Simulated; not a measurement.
Computed results, one entry a study.

## Optical response of a layer of NiS2 (model structure)

The cell holds 3 atoms: 1 Ni and 2 S. Its edges and angles: a = 3.345 Å, b = 3.345 Å, c = 17.360 Å, α = 90.0°, β = 90.0°, γ = 60.0°. All O replaced by S in a single layer of NiO2. Vacuum lies along c.

| Quantity | Value |
| --- | --- |
| method | DFT, PBE+U, plane-wave PAW, default files, scalar-relativistic, independent-particle optical response without local fields (and 2 further levels or steps) |
| program | unnamed code |
| settings of one run | response mesh 18×18×1, line width 0.1 eV, cutoff 420 eV, Gaussian occupations, smearing width 0.02 eV, geometry relaxed |
| cost | 3 runs, 70 s in all on 4 threads of Intel Xeon Platinum 8488C (Sapphire Rapids), shared host (the runs of this entry) |
| notes | Values taken over the cell’s volume include its vacuum. Excitons and phonon-assisted transitions are missing, and so are local fields. The run has no spin polarisation. A start with parallel moments lost them; other magnetic orders weren’t tried. |
| gap on the path | 0.453 eV |
| static polarisability along x | 13.7 Å |
| onset (0.5 % absorbance, or the direct gap if higher) | 0.867 eV |
| strongest absorbance peak | 1.33 eV |
| peak absorbance | 17.7 % |

At this level (PBE+U, independent particles) the NiS2 sheet has a static in-plane polarisability of 13.65 Å and absorbs 8.5 % of green light at normal incidence. Lines 0.1 eV wide carry a tail of absorption under the direct gap, past the threshold already at 0.72 eV.

[Hosts, paths, dates, database ids (printed as entryN), source tags and the programs' standing remarks are cut or masked in the printed files.]
